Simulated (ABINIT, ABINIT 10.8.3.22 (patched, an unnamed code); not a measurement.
# A GW run on KZnF3 (Pm-3m) in ABINIT, with inputs changed

Aim: change inputs of a GW run on KZnF3 (Pm-3m) and see what moves.

Calculated with ABINIT 10.8.3.22 (patched build); LDA and many-body steps on it, plane waves.

**1. The structure**

The structure is cubic, space group Pm-3m (No. 221). Conventional cell: a = 4.050 Å, b = 4.050 Å, c = 4.050 Å, α = 90.00°, β = 90.00°, γ = 90.00°. Nearest to K lie 12 F at 2.86 Å. Nearest to Zn lie 6 F at 2.03 Å. F has 2 Zn at 2.03 Å and 4 K at 2.86 Å nearest. Farther neighbours and most contacts between anions are not listed.

The cell and positions come from the Crystallography Open Database and are kept as given unless a step says otherwise.

**2. Screening, 2×2×2 mesh, 69 bands, screening to 114.3 eV**

This step: ABINIT 10.8.3.22 (patched build); RPA screening on LDA, plane waves, norm-conserving pseudopotentials.

The RPA dielectric matrix is built and inverted for each q.

The input, run.abi:

```
acell 3*1.0 Angstrom
rprim 
  4.050000000000 0.000000000000 0.000000000000
  0.000000000000 4.050000000000 0.000000000000
  0.000000000000 0.000000000000 4.050000000000
ntypat 3
znucl 19 30 9
natom 5
typat 1 2 3 3 3
xred 
  0.000000000000 0.000000000000 0.000000000000
  0.500000000000 0.500000000000 0.500000000000
  0.500000000000 0.500000000000 0.000000000000
  0.000000000000 0.500000000000 0.500000000000
  0.500000000000 0.000000000000 0.500000000000
pp_dirpath "pseudos"
pseudos "K.upf, Zn.upf, F.upf"
ecut 36
ngkpt 2 2 2
nshiftk 1
shiftk 0 0 0
kptopt 1
chksymbreak 0
istwfk *1
occopt 1
irdwfk 1
optdriver 3
nband 69
ecuteps 4.2
inclvkb 2
awtr 1
symchi 1
indata_prefix "in"
outdata_prefix "out"
tmpdata_prefix "tmp"
```

Run with:

```sh
> abinit run.abi > log
```

What it wrote:

```text
.Version 10.8.3.22 of ABINIT. v10.8.2 released Aug 2026.

 Symmetries : space group Pm -3 m (#221); Bravais cP (primitive cubic)
[... echo of the input left out ...]
== DATASET  1 ==================================================================
-   mpi_nproc: 1, omp_nthreads: -1 (-1 if OMP is not activated)

--- !DatasetInfo
iteration_state: {dtset: 1, }
dimensions: {natom: 5, nkpt: 4, mband: 69, nsppol: 1, nspinor: 1, nspden: 1, mpw: 4680, }
cutoff_energies: {ecut:  36.0, pawecutdg:  -1.0, }
electrons: {nelect:   5.00000000E+01, charge:   0.00000000E+00, occopt:   1.00000000E+00, tsmear:   1.00000000E-02, }

 SCREENING: Calculation of the susceptibility and dielectric matrices

 Based on a program developped by R.W. Godby, V. Olevano, G. Onida, and L. Reining.
 Incorporated in ABINIT by V. Olevano, G.-M. Rignanese, and M. Torrent.
.Using double precision arithmetic ; gwpc =  8

[... cell and pseudopotentials left out ...]
--------------------------------------------------------------------------------

 ==== K-mesh for the wavefunctions ====
 Number of points in the irreducible wedge :     4
[... list of points left out ...]
 Together with 48 symmetry operations and time-reversal symmetry
 yields     8 points in the full Brillouin Zone.

 ==== Q-mesh for the screening function ====
 Number of points in the irreducible wedge :     4
[... list of points left out ...]
 Together with 48 symmetry operations and time-reversal symmetry
 yields     8 points in the full Brillouin Zone.

 setmesh: FFT mesh size selected  =    27x   27x   27
          total number of points  =        19683

 vcoul_init : cutoff-mode = AUXILIARY_FUNCTION
 q-points for optical limit:   1
     1)      0.000010    0.000020    0.000030

- screening: taking advantage of time-reversal symmetry
- Maximum band index for partially occupied states nbvw = 25
- Remaining bands to be divided among processors   nbcw = 44
- Number of bands treated by each node ~44

 Number of electrons calculated from density =   50.0000; Expected =   50.0000
 average of density, n =  0.111534
 r_s =    1.2887
 omega_plasma =   32.2151 [eV]

 calculating chi0 at frequencies [eV] :
  1    0.000000E+00    0.000000E+00
  2    0.000000E+00    3.221512E+01

--------------------------------------------------------------------------------
  q-point number  1        q = ( 0.000000, 0.000000, 0.000000) [r.l.u.]
--------------------------------------------------------------------------------
[... chi0 elements left out ...]
 For q-point:  0.000010 0.000020 0.000030
  dielectric constant =   2.3991
  dielectric constant without local fields =   2.5319

  Average fulfillment of the sum rule on Im[epsilon] for q-point    1 :     26.73  [%]
[... wings left out ...]
  q-point number  2        q = ( 0.500000, 0.000000, 0.000000) [r.l.u.]
--------------------------------------------------------------------------------
[... chi0 elements left out ...]
  Average fulfillment of the sum rule on Im[epsilon] for q-point    2 :     33.20  [%]

 [... 2 further q-points ...]
```

Wall time 22 s (1 MPI rank of Arm Neoverse V1, shared host); peak memory 0.24 GiB.

Numbers from this step:

* ε∞ with local fields, on this mesh, along the program's q direction: 2.399
* the same without local fields: 2.532
* plasma frequency: 32.22 eV
* plane waves in the screening matrix: 179

Local fields lower ε∞ by 5 %. On a Γ-centred mesh this coarse the value itself is usually too large, while a short band sum pulls it down.

**3. Base**

The self-energy is evaluated for the states that the input lists, and the levels follow from it, in one-shot runs by the linearised quasiparticle equation.

This step: G0W0 on LDA, plane waves, norm-conserving pseudopotentials.

run.abi, as its differences from that of step 2:

```diff
@@ -26,8 +26,17 @@
 irdwfk 1
-optdriver 3
+optdriver 4
 nband 69
+gwcalctyp 0
+ecutsigx 36
+symsigma 1
+nkptgw 2
+kptgw 
+  0.5000000000 0.5000000000 0.5000000000
+  0.0000000000 0.0000000000 0.0000000000
+bdgw 
+  24 28
+  23 28
 ecuteps 4.2
-inclvkb 2
-awtr 1
-symchi 1
+irdscr 1
+ppmodel 1
 indata_prefix "in"
```

Run with:

```sh
> abinit run.abi > log
```

What it wrote:

```text
.Version 10.8.3.22 of ABINIT. v10.8.2 released Aug 2026.

 Symmetries : space group Pm -3 m (#221); Bravais cP (primitive cubic)
[... echo of the input left out ...]
== DATASET  1 ==================================================================
-   mpi_nproc: 1, omp_nthreads: -1 (-1 if OMP is not activated)

--- !DatasetInfo
iteration_state: {dtset: 1, }
dimensions: {natom: 5, nkpt: 4, mband: 69, nsppol: 1, nspinor: 1, nspden: 1, mpw: 4680, }
cutoff_energies: {ecut:  36.0, pawecutdg:  -1.0, }
electrons: {nelect:   5.00000000E+01, charge:   0.00000000E+00, occopt:   1.00000000E+00, tsmear:   1.00000000E-02, }

 SIGMA: Calculation of the GW corrections

 Based on a program developped by R.W. Godby, V. Olevano, G. Onida, and L. Reining.
 Incorporated in ABINIT by V. Olevano, G.-M. Rignanese, and M. Torrent.
.Using double precision arithmetic ; gwpc =  8

[... cell and pseudopotentials left out ...]
--------------------------------------------------------------------------------

 ==== K-mesh for the wavefunctions ====
 Number of points in the irreducible wedge :     4
[... list of points left out ...]
 Together with 48 symmetry operations and time-reversal symmetry
 yields     8 points in the full Brillouin Zone.

 ==== Q-mesh for screening function ====
 Number of points in the irreducible wedge :     4
[... list of points left out ...]
 Together with 48 symmetry operations and time-reversal symmetry
 yields     8 points in the full Brillouin Zone.

 vcoul_init : cutoff-mode = AUXILIARY_FUNCTION
 q-points for optical limit:   1
     1)      0.000010    0.000020    0.000030
 setmesh: FFT mesh size selected  =    45x   45x   45
          total number of points  =        91125

 Number of electrons calculated from density =   50.0000; Expected =   50.0000
 average of density, n =  0.111534
 r_s =    1.2887
 omega_plasma =   32.2151 [eV]

 === KS Band Gaps ===
  >>>> For spin  1
   Minimum direct gap =   5.4333 [eV], located at k-point      :   0.0000  0.0000  0.0000
   Fundamental gap    =   3.7358 [eV], Top of valence bands at :   0.5000  0.5000  0.5000
                                       Bottom of conduction at :   0.0000  0.0000  0.0000
 SIGMA fundamental parameters:
 PLASMON POLE MODEL  1
 number of plane-waves for SigmaX                 4625
 number of plane-waves for SigmaC and W            179
 number of plane-waves for wavefunctions          4625
 number of bands                                    69
 number of independent spin polarizations            1
 number of spinorial components                      1
 number of k-points in IBZ                           4
 number of q-points in IBZ                           4
 number of symmetry operations                      48
 number of k-points in BZ                            8
 number of q-points in BZ                            8
 number of frequencies for dSigma/dE                 9
 frequency step for dSigma/dE [eV]                0.25
 number of omega for Sigma on real axis              0
 max omega for Sigma on real axis  [eV]           0.00
 zcut for avoiding poles [eV]                     0.10

 EPSILON^-1 parameters (SCR file):
 dimension of the eps^-1 matrix on file            179
 dimension of the eps^-1 matrix used               179
 number of plane-waves for wavefunctions          4625
 number of bands                                    69
 number of q-points in IBZ                           4
 number of frequencies                               2
 number of real frequencies                          1
 number of imag frequencies                          1

 matrix elements of self-energy operator (all in [eV])

 Perturbative Calculation

--- !SelfEnergy_ee
iteration_state: {dtset: 1, }
kpoint     : [   0.500,    0.500,    0.500, ]
spin       : 1
KS_gap     :    8.371
QP_gap     :   12.875
Delta_QP_KS:    4.504
data: !SigmaeeData |
     Band     E0 <VxcDFT>   SigX SigC(E0)      Z dSigC/dE  Sig(E)    E-E0       E
       24   1.578 -28.882 -36.326   5.287   0.820  -0.220 -30.650  -1.769  -0.191
       25   1.578 -28.882 -36.326   5.287   0.820  -0.220 -30.650  -1.769  -0.191
       26   9.949 -11.845  -5.795  -2.951   0.883  -0.133  -9.109   2.736  12.684
       27   9.949 -11.845  -5.795  -2.951   0.883  -0.133  -9.109   2.736  12.684
       28   9.949 -11.845  -5.795  -2.951   0.883  -0.133  -9.109   2.736  12.684

--- !SelfEnergy_ee
iteration_state: {dtset: 1, }
kpoint     : [   0.000,    0.000,    0.000, ]
spin       : 1
KS_gap     :    5.433
QP_gap     :    9.417
Delta_QP_KS:    3.984
data: !SigmaeeData |
     Band     E0 <VxcDFT>   SigX SigC(E0)      Z dSigC/dE  Sig(E)    E-E0       E
       23  -0.120 -22.302 -29.749   5.451   0.804  -0.244 -23.907  -1.605  -1.724
       24  -0.120 -22.302 -29.749   5.451   0.804  -0.244 -23.907  -1.605  -1.724
       25  -0.120 -22.302 -29.749   5.451   0.804  -0.244 -23.907  -1.605  -1.724
       26   5.314 -13.917  -8.336  -2.861   0.874  -0.144 -11.538   2.379   7.692
       27  10.205 -10.303  -4.442  -2.822   0.892  -0.121  -7.593   2.710  12.915
       28  10.205 -10.303  -4.442  -2.822   0.892  -0.121  -7.593   2.710  12.915

== END DATASET(S) ==============================================================
================================================================================

 -outvars: echo values of variables after computation  --------
           etotal      0.0000000000E+00
            nband          69
             nkpt           4
          spgroup         221
 [... the other variables as echoed above ...]

 Calculation completed.
```

Run time: 9.9 s. Hardware: 1 MPI rank; peak memory 0.28 GiB.

Numbers from this step:

- G0W0 gap on the points computed: 7.883 eV
- starting gap on the mesh: 3.736 eV
- k of the valence top: 0.5, 0.5, 0.5
- k of the conduction bottom: 0, 0, 0
- Z at the valence top: 0.82
- Z at the conduction bottom: 0.874
- least direct G0W0 gap on the computed points: 9.416 eV

The gap on the mesh goes from 3.74 eV to 7.88 eV, a correction of +4.15 eV.

**4. No symmetry in the self-energy**

run.abi, as its differences from that of step 3:

```diff
@@ -30,3 +30,3 @@
 ecutsigx 36
-symsigma 1
+symsigma 0
 nkptgw 2
```

Run with:

```sh
> abinit run.abi > log
```

What it wrote:

```text
.Version 10.8.3.22 of ABINIT. v10.8.2 released Aug 2026.

 Symmetries : space group Pm -3 m (#221); Bravais cP (primitive cubic)
[... echo of the input left out ...]
== DATASET  1 ==================================================================
-   mpi_nproc: 1, omp_nthreads: -1 (-1 if OMP is not activated)

--- !DatasetInfo
iteration_state: {dtset: 1, }
dimensions: {natom: 5, nkpt: 4, mband: 69, nsppol: 1, nspinor: 1, nspden: 1, mpw: 4680, }
cutoff_energies: {ecut:  36.0, pawecutdg:  -1.0, }
electrons: {nelect:   5.00000000E+01, charge:   0.00000000E+00, occopt:   1.00000000E+00, tsmear:   1.00000000E-02, }

 SIGMA: Calculation of the GW corrections

 Based on a program developped by R.W. Godby, V. Olevano, G. Onida, and L. Reining.
 Incorporated in ABINIT by V. Olevano, G.-M. Rignanese, and M. Torrent.
.Using double precision arithmetic ; gwpc =  8

[... cell and pseudopotentials left out ...]
--------------------------------------------------------------------------------

 ==== K-mesh for the wavefunctions ====
 Number of points in the irreducible wedge :     4
[... list of points left out ...]
 Together with 48 symmetry operations and time-reversal symmetry
 yields     8 points in the full Brillouin Zone.

 ==== Q-mesh for screening function ====
 Number of points in the irreducible wedge :     4
[... list of points left out ...]
 Together with 48 symmetry operations and time-reversal symmetry
 yields     8 points in the full Brillouin Zone.

 vcoul_init : cutoff-mode = AUXILIARY_FUNCTION
 q-points for optical limit:   1
     1)      0.000010    0.000020    0.000030
 setmesh: FFT mesh size selected  =    45x   45x   45
          total number of points  =        91125

 Number of electrons calculated from density =   50.0000; Expected =   50.0000
[...]
number of omega for Sigma on real axis              0
 max omega for Sigma on real axis  [eV]           0.00
 zcut for avoiding poles [eV]                     0.10

 EPSILON^-1 parameters (SCR file):
 dimension of the eps^-1 matrix on file            179
 dimension of the eps^-1 matrix used               179
 number of plane-waves for wavefunctions          4625
 number of bands                                    69
 number of q-points in IBZ                           4
 number of frequencies                               2
 number of real frequencies                          1
 number of imag frequencies                          1

 matrix elements of self-energy operator (all in [eV])

 Perturbative Calculation

--- !SelfEnergy_ee
iteration_state: {dtset: 1, }
kpoint     : [   0.500,    0.500,    0.500, ]
spin       : 1
KS_gap     :    8.371
QP_gap     :   12.874
Delta_QP_KS:    4.504
data: !SigmaeeData |
     Band     E0 <VxcDFT>   SigX SigC(E0)      Z dSigC/dE  Sig(E)    E-E0       E
       24   1.578 -28.882 -36.326   5.285   0.820  -0.220 -30.651  -1.770  -0.192
       25   1.578 -28.882 -36.326   5.288   0.820  -0.220 -30.649  -1.767  -0.189
       26   9.949 -11.845  -5.795  -2.950   0.883  -0.133  -9.109   2.736  12.685
[...]
--- !SelfEnergy_ee
iteration_state: {dtset: 1, }
kpoint     : [   0.000,    0.000,    0.000, ]
spin       : 1
KS_gap     :    5.433
QP_gap     :    9.415
Delta_QP_KS:    3.982
data: !SigmaeeData |
     Band     E0 <VxcDFT>   SigX SigC(E0)      Z dSigC/dE  Sig(E)    E-E0       E
[...]
27  10.205 -10.303  -4.442  -2.822   0.892  -0.121  -7.593   2.710  12.915
       28  10.205 -10.303  -4.442  -2.822   0.892  -0.121  -7.593   2.710  12.916

== END DATASET(S) ==============================================================
================================================================================

 -outvars: echo values of variables after computation  --------
           etotal      0.0000000000E+00
            nband          69
             nkpt           4
          spgroup         221
 [... the other variables as echoed above ...]

 Calculation completed.
```

Run time: 16 s. Hardware: 1 MPI rank; peak memory 0.28 GiB.

This step gave:

```
G0W0 gap on the points computed              : 7.881 eV
starting gap on the mesh                     : 3.736 eV
k of the valence top                         : 0.5, 0.5, 0.5
k of the conduction bottom                   : 0, 0, 0
Z at the valence top                         : 0.82
Z at the conduction bottom                   : 0.874
least direct G0W0 gap on the computed points : 9.415 eV
```

Against G0W0 in ABINIT (2×2×2 mesh, 69 bands, screening to 114.3 eV, Godby-Needs plasmon pole), the gap moves by −0.002 eV.

(Continued in part 2 of 2.)

[Paths, hosts, dates, memory and timing lines, banners, echoed tables and standing remarks are left out of the program output.]

[Logs are printed without paths, hosts, clocks, repeated set-up lines and the standing remarks that a program may print on its own settings, such as how far it seeks lower states.]

[Runs of the session that timed out or met a known fault of the program may be left out.]

[Hosts, paths, dates, database ids (printed as entryN), source tags and the programs' standing remarks are cut or masked in the printed files.]

[G0W0 gaps are taken among the corrected bands and points alone; a level outside them can change the order at an edge.]

[Where the unnamed code stands beside ABINIT at settings called matched, ABINIT's density can come from a denser mesh and the files from another edition; pairs whose starting gaps differed by over 0.03 eV were left out, so agreement reads better than it is.]
